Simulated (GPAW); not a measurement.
## BaO: what the settings do to the optical spectrum

Aim: to see which settings the spectrum of BaO depends on, and what each costs. The cell comes from an older database entry, whose edges can differ from later determinations, mostly by under a per cent.

Method: DFT, PBE, plane-wave PAW (GPAW data sets), scalar-relativistic, RPA, optical limit, in GPAW 26.7.0.

The database entry behind the starting cell differs from later determinations by our own check (about 0.7 % short), so it need not match the best structure at ambient conditions.

## Step 1: Set-up

It takes space group Fm-3m (No. 225, cubic). Conventional cell: a = 5.500 Å, b = 5.500 Å, c = 5.500 Å, α = 90.00°, β = 90.00°, γ = 90.00°. Ba has 6 O at 2.75 Å nearest. Nearest to O lie 6 Ba at 2.75 Å. Farther neighbours and most contacts between anions are not listed.

## Step 2: Ground state

First the ground state: is it a metal or has it a gap?

This step: DFT, PBE, plane-wave PAW (GPAW data sets), scalar-relativistic, ground state (GPAW 26.7.0).

Input file gs.py:

```python
from ase import Atoms
from ase.dft.bandgap import bandgap
from gpaw import GPAW, PW, FermiDirac

atoms = Atoms(['Ba', 'O'],
              cell=[[0.000000000000, 2.750000000000, 2.750000000000],
                    [2.750000000000, 0.000000000000, 2.750000000000],
                    [2.750000000000, 2.750000000000, 0.000000000000]],
              scaled_positions=[[0.000000000000, 0.000000000000, 0.000000000000],
                                [0.500000000000, 0.500000000000, 0.500000000000]],
              pbc=[True, True, True])
atoms.calc = GPAW(mode=PW(500), xc='PBE', kpts={'size': (7, 7, 7), 'gamma': True},
                  occupations=FermiDirac(0.05), maxiter=150, txt='gs.txt')
print('energy (eV)', atoms.get_potential_energy())
print('Fermi level (eV)', atoms.calc.get_fermi_level())
print('valence electrons', atoms.calc.get_number_of_electrons())
print('gap (eV)', bandgap(atoms.calc, output=None)[0])
print('direct gap (eV)', bandgap(atoms.calc, direct=True, output=None)[0])
atoms.calc.write('gs.gpw')
```

The run is started by

```bash
$ OMP_NUM_THREADS=1 python gs.py
```

Numbers of over 12 decimals in the logs are rounded to 6 here.

The log of the run:

```text
__  _  _
 | _ |_)|_||  |
 |__||  | ||/\| - 26.7.0

Versions:
  Python: 3.12.14
  ASE:    3.29.0
  Numpy:  2.5.5
  Scipy:  1.18.1
  Libxc:  7.0.0

Input parameters:
  mode=PW(ecut=500.0),
  kpts=MonkhorstPack(size=(7, 7, 7), gamma=True),
  maxiter=150,
  occupations=Occupations(name='fermi-dirac', width=0.05, fixmagmom=False),
  xc=XC(name='PBE')

Diagonalizing LCAO Hamiltonian
Converting LCAO to pw mode

[...]
|          7 |         6.959 |     2.000 |
|          8 |        11.036 |     0.000 |

Gap: 2.067 eV
Transition (v -> c):
  (s=0, k=15, n=7, [0.43, 0.43, -0.14]) -> (s=0, k=16, n=8, [0.43, 0.43, 0.00])
Direct/indirect transitions are different
Direct gap: 2.231 eV
Transition at: (s=0, k=16, n=7, [0.43, 0.43, 0.00])

--- standard output ---
energy (eV) -11.571045
Fermi level (eV) 8.429434
valence electrons 16.0
gap (eV) 2.067200
direct gap (eV) 2.231310
[key lines of the parts left out:]
Converged in 10 steps
Free energy:     -11.571045
dipole moment: (-33.283636, -33.283636, -33.283636)  # |e|*Ang
```

It took 5.2 s on 1 thread of Arm Neoverse V2, shared host; peak memory 0.13 GiB.

Numbers from this step:

| Item | Value |
| --- | --- |
| energy | -11.57 eV |
| Fermi energy | 8.429 eV |
| gap on the k-mesh | 2.067 eV |
| direct gap on the mesh | 2.231 eV |
| electrons | 16 |

There is a gap, 2.07 eV on this mesh (points off the mesh can give less), so no carriers' term is needed.

## Step 3: Bands for the response

The response needs many more empty bands than the density does.

This step: DFT, PBE, plane-wave PAW (GPAW data sets), scalar-relativistic, bands at fixed density (GPAW 26.7.0).

Input file nscf.py:

```python
from ase.dft.bandgap import bandgap
from gpaw import GPAW, FermiDirac

calc = GPAW('gs.gpw').fixed_density(kpts={'size': (11, 11, 11), 'gamma': True}, nbands=36, convergence={'bands': 30},
                                    occupations=FermiDirac(0.001), txt='nscf.txt')
print('gap (eV)', bandgap(calc, output=None)[0])
print('direct gap (eV)', bandgap(calc, direct=True, output=None)[0])
print('top band over the Fermi level (eV)', min(calc.get_eigenvalues(kpt=k)[29] for k in range(len(calc.get_ibz_k_points()))) - calc.get_fermi_level())
calc.write('full.gpw', mode='all')
```

The run is started by

```bash
$ OMP_NUM_THREADS=1 python nscf.py
```

The log of the run:

```text
Diagonalizing LCAO Hamiltonian
Converting LCAO to pw mode
convergence criteria:
- Maximum integral of absolute [eigenst]ate change: 4e-08 eV^2 / valence electron
maximum number of iterations: 150

SCF iterations
|iter     |      energy | eigst |  dens |
|iter:   1||             | +3.43 |       |
|iter:   2||             | +1.94 |       |
|iter:   3||             | +0.21 |       |
[...]
|iter:   9||             | -6.54 |       |
|iter:  10||             | -7.22 |       |
|iter:  11||             | -7.73c|       |
SCF steps: 11
  __  _  _
 | _ |_)|_||  |
 |__||  | ||/\| - 26.7.0

Versions:
  Python: 3.12.14
  ASE:    3.29.0
  Numpy:  2.5.5
  Scipy:  1.18.1
  Libxc:  7.0.0

Input parameters:
  mode=PW(ecut=500.0),
  convergence={'bands': 30},
  gpts=array([21, 21, 21]),
  kpts=MonkhorstPack(size=(11, 11, 11), gamma=True),
  maxiter=150,
  nbands=36,
  occupations=Occupations(name='fermi-dirac', width=0.001, fixmagmom=False),
  parallel={},
  xc=XC(name='PBE')

--- standard output ---
gap (eV) 1.979294
direct gap (eV) 2.067425
top band over the Fermi level (eV) 27.114595
```

It took 40 s on 1 thread; peak memory 0.19 GiB.

Read-outs, printed or worked out from the files:

```
gap on the k-mesh      : 1.979 eV
direct gap on the mesh : 2.067 eV
```

## Step 4: Dielectric function, RPA

Local fields let the induced charge screen the field inside the cell, which as a rule lowers ε, most along directions where the density is uneven.

This step: DFT, PBE, plane-wave PAW (GPAW data sets), scalar-relativistic, RPA, optical limit (GPAW 26.7.0).

Input file df.py:

```python
from gpaw.response.df import DielectricFunction

df = DielectricFunction('full.gpw', frequencies={'type': 'nonlinear', 'domega0': 0.03, 'omega2': 8},
                        ecut=60,
                        eta=0.1,
                        nbands=30,
                        txt='df.txt')
for direction in ['x']:
    df.get_dielectric_function(xc='RPA', direction=direction, filename=f'df_{direction}.csv')
```

The run is started by

```bash
$ OMP_NUM_THREADS=1 python df.py
```

The log of the run:

```text
Using integrator: PointIntegrator
NonLinearFrequencyDescriptor(from 0.000 to 59.487 eV, 487 points)
Nonperiodic BCs:  [False False False]
Using integrator: PointIntegrator
NonLinearFrequencyDescriptor(from 0.000 to 59.487 eV, 487 points)
Nonperiodic BCs:  [False False False]

Calculating chi0 body with:
    Ground state adapter containing:
    Number of spins: 1
    Number of kpoints: 1331
    Number of irreducible kpoints: 56
    Number of completely occupied states: 8
    Number of partially occupied states: 8

    Linear response parametrization:
    q_c: [0.0, 0.0, 0.0]
[...]
Calculating chi0 optical extensions with:
    Ground state adapter containing:
    Number of spins: 1
    Number of kpoints: 1331
    Number of irreducible kpoints: 56
    Number of completely occupied states: 8
    Number of partially occupied states: 8

    Linear response parametrization:
    Number of frequency points: 487
    Planewave cutoff: 60.0
    Number of bands: 30
    Number of planewaves: 59
    Broadening (eta): 0.1
Integrating chi0 head and wings.

Symmetries of q_c:
    Direct symmetries (Uq -> q): 48
    Indirect symmetries (TUq -> q): 0
In total 48 allowed symmetries.

56 groups of equivalent kpoints. 95.792637% reduction.

Integral kind: spectral function wings
```

Elapsed: 7.2 s, on 1 thread; peak memory 0.29 GiB.

This step gave:

- electronic dielectric constant ε∞, mean over x, y and z (by symmetry where fewer were run): 4.067
- main peak of Im epsilon, first axis: 7.597 eV
- centre of weight of the strongest loss peak in the window: 10.96 eV

The Im ε, E ∥ x has structure finer than the step of the table below, so its rows give means over 0.5 eV, whole bins alone (the curve runs from 0 to 21.9 eV). Peaks (eV: height): 6.66: 5.14, 7.61: 6.20, 8.45: 4.75, 21.75: 3.58.

Values under the direct gap are tails of Lorentzian lines. Table of Im ε, E ∥ x by photon energy; means over each step:

```
photon energy (eV)  Im ε, E ∥ x
               0.5      0.00886
               1.0       0.0203
               1.5       0.0423
               2.0        0.198
               2.5        0.728
               3.0        0.816
               3.5        0.818
               4.0         1.12
               4.5         1.49
               5.0         1.85
               5.5         2.15
               6.0         3.14
               6.5         4.46
               7.0         4.18
               7.5         5.45
               8.0         5.17
               8.5         4.20
               9.0         3.59
               9.5         2.95
              10.0         2.15
              10.5         1.34
              11.0        0.922
              11.5        0.633
              12.0        0.995
              12.5         1.24
              13.0         1.24
              13.5         1.24
              14.0         1.16
              14.5         1.14
              15.0         1.45
              15.5         1.46
              16.0         1.41
              16.5         1.41
              17.0         1.46
              17.5         1.36
              18.0         1.21
              18.5         1.28
              19.0         1.49
              19.5         1.49
              20.0         1.42
              20.5         1.32
              21.0         1.52
              21.5         2.34
```

## Step 5: ALDA kernel

ALDA on top of RPA lets exchange and correlation respond too.

This step: DFT, PBE, plane-wave PAW (GPAW data sets), scalar-relativistic, linear-response TDDFT with the ALDA kernel, optical limit (GPAW 26.7.0).

df.py: that of step 4 with these lines changed.

```diff
@@ -8,2 +8,2 @@
 for direction in ['x']:
-    df.get_dielectric_function(xc='RPA', direction=direction, filename=f'df_{direction}.csv')
+    df.get_dielectric_function(xc='ALDA', direction=direction, filename=f'df_{direction}.csv')
```

The run is started by

```bash
$ OMP_NUM_THREADS=1 python df.py
```

The log of the run:

```text
Using integrator: PointIntegrator
NonLinearFrequencyDescriptor(from 0.000 to 59.487 eV, 487 points)
Nonperiodic BCs:  [False False False]
Using integrator: PointIntegrator
NonLinearFrequencyDescriptor(from 0.000 to 59.487 eV, 487 points)
Nonperiodic BCs:  [False False False]

Calculating chi0 body with:
    Ground state adapter containing:
    Number of spins: 1
    Number of kpoints: 1331
    Number of irreducible kpoints: 56
    Number of completely occupied states: 8
    Number of partially occupied states: 8

    Linear response parametrization:
    q_c: [0.0, 0.0, 0.0]
[...]
Calculating chi0 optical extensions with:
    Ground state adapter containing:
    Number of spins: 1
    Number of kpoints: 1331
    Number of irreducible kpoints: 56
    Number of completely occupied states: 8
    Number of partially occupied states: 8

    Linear response parametrization:
    Number of frequency points: 487
    Planewave cutoff: 60.0
    Number of bands: 30
    Number of planewaves: 59
    Broadening (eta): 0.1
Integrating chi0 head and wings.

Symmetries of q_c:
    Direct symmetries (Uq -> q): 48
    Indirect symmetries (TUq -> q): 0
In total 48 allowed symmetries.

56 groups of equivalent kpoints. 95.792637% reduction.

Integral kind: spectral function wings
```

The job ended after 8.3 s (1 thread; peak memory 0.64 GiB).

Read-outs, printed or worked out from the files:

```
electronic dielectric constant ε∞, mean over x, y and z (by symmetry where fewer were run) : 4.215
main peak of Im epsilon, first axis                                                        : 7.573 eV
centre of weight of the strongest loss peak in the window                                  : 10.85 eV
```

The Im ε has structure finer than the step of the table below, so its rows give means over 1 eV, whole bins alone (the curve runs from 0 to 21.9 eV). Peaks (eV: height): base run 6.7: 5.14, 7.6: 6.20, 8.5: 4.75, 21.8: 3.58; ALDA kernel 6.7: 5.47, 7.6: 6.13, 8.5: 4.53, 16.6: 2.01, 21.8: 3.83.

The runs together. The Im ε by photon energy; means over each step:

| photon energy (eV) | base run | ALDA kernel |
| --- | --- | --- |
| 1 | 0.0214 | 0.0232 |
| 2 | 0.246 | 0.268 |
| 3 | 0.858 | 0.943 |
| 4 | 1.04 | 1.17 |
| 5 | 1.88 | 2.11 |
| 6 | 3.18 | 3.56 |
| 7 | 4.49 | 4.68 |
| 8 | 5.17 | 4.97 |
| 9 | 3.63 | 3.51 |
| 10 | 2.12 | 2.04 |
| 11 | 0.914 | 0.874 |
| 12 | 1.00 | 1.03 |
| 13 | 1.21 | 1.29 |
| 14 | 1.15 | 1.37 |
| 15 | 1.40 | 1.75 |
| 16 | 1.38 | 1.62 |
| 17 | 1.48 | 1.65 |
| 18 | 1.24 | 1.30 |
| 19 | 1.45 | 1.61 |
| 20 | 1.41 | 1.51 |
| 21 | 1.57 | 1.90 |

ε∞ goes from 4.07 to 4.22, the main peak goes from 7.60 to 7.57 eV and the centre of weight of the strongest loss peak goes from 11.0 to 10.8 eV, at about the same cost with the bands' step included (this step alone took 8.3 s, against 7.2 s).

## Step 6: Summary of results

- electronic dielectric constant ε∞, mean over x, y and z (by symmetry where fewer were run) (RPA): 4.07
- main peak of Im epsilon, first axis: 7.60 eV
- centre of weight of the strongest loss peak in the window, first axis: 11.0 eV

ε∞ moves in “ALDA kernel” (+4 %). On the mesh the gap is 1.98 eV and the least direct gap 2.07 eV, so on this mesh the band edges lie at different points. In the base spectrum excitons and phonon-assisted transitions are missing; PBE gaps are as a rule too small, which pulls the onset down and ε∞ up. Spin-orbit coupling is left out although heavy atoms are present. The sum runs over mesh points, so small or evenly spaced maxima can still be ripples of the mesh. In this version of GPAW the matrix elements of the optical limit are incomplete, which can lower ε − 1 by up to a tenth where first-row anions or d states rule, and shift it by more in d metals.

[Machine, clock and banner lines and Python warnings are left out of the logs.]

[Logs are printed without paths, hosts, clocks, repeated set-up lines and the standing remarks that a program may print on its own settings, such as how far it seeks lower states.]

[Hosts, paths, dates, database ids (printed as entryN), source tags and the programs' standing remarks are cut or masked in the printed files.]
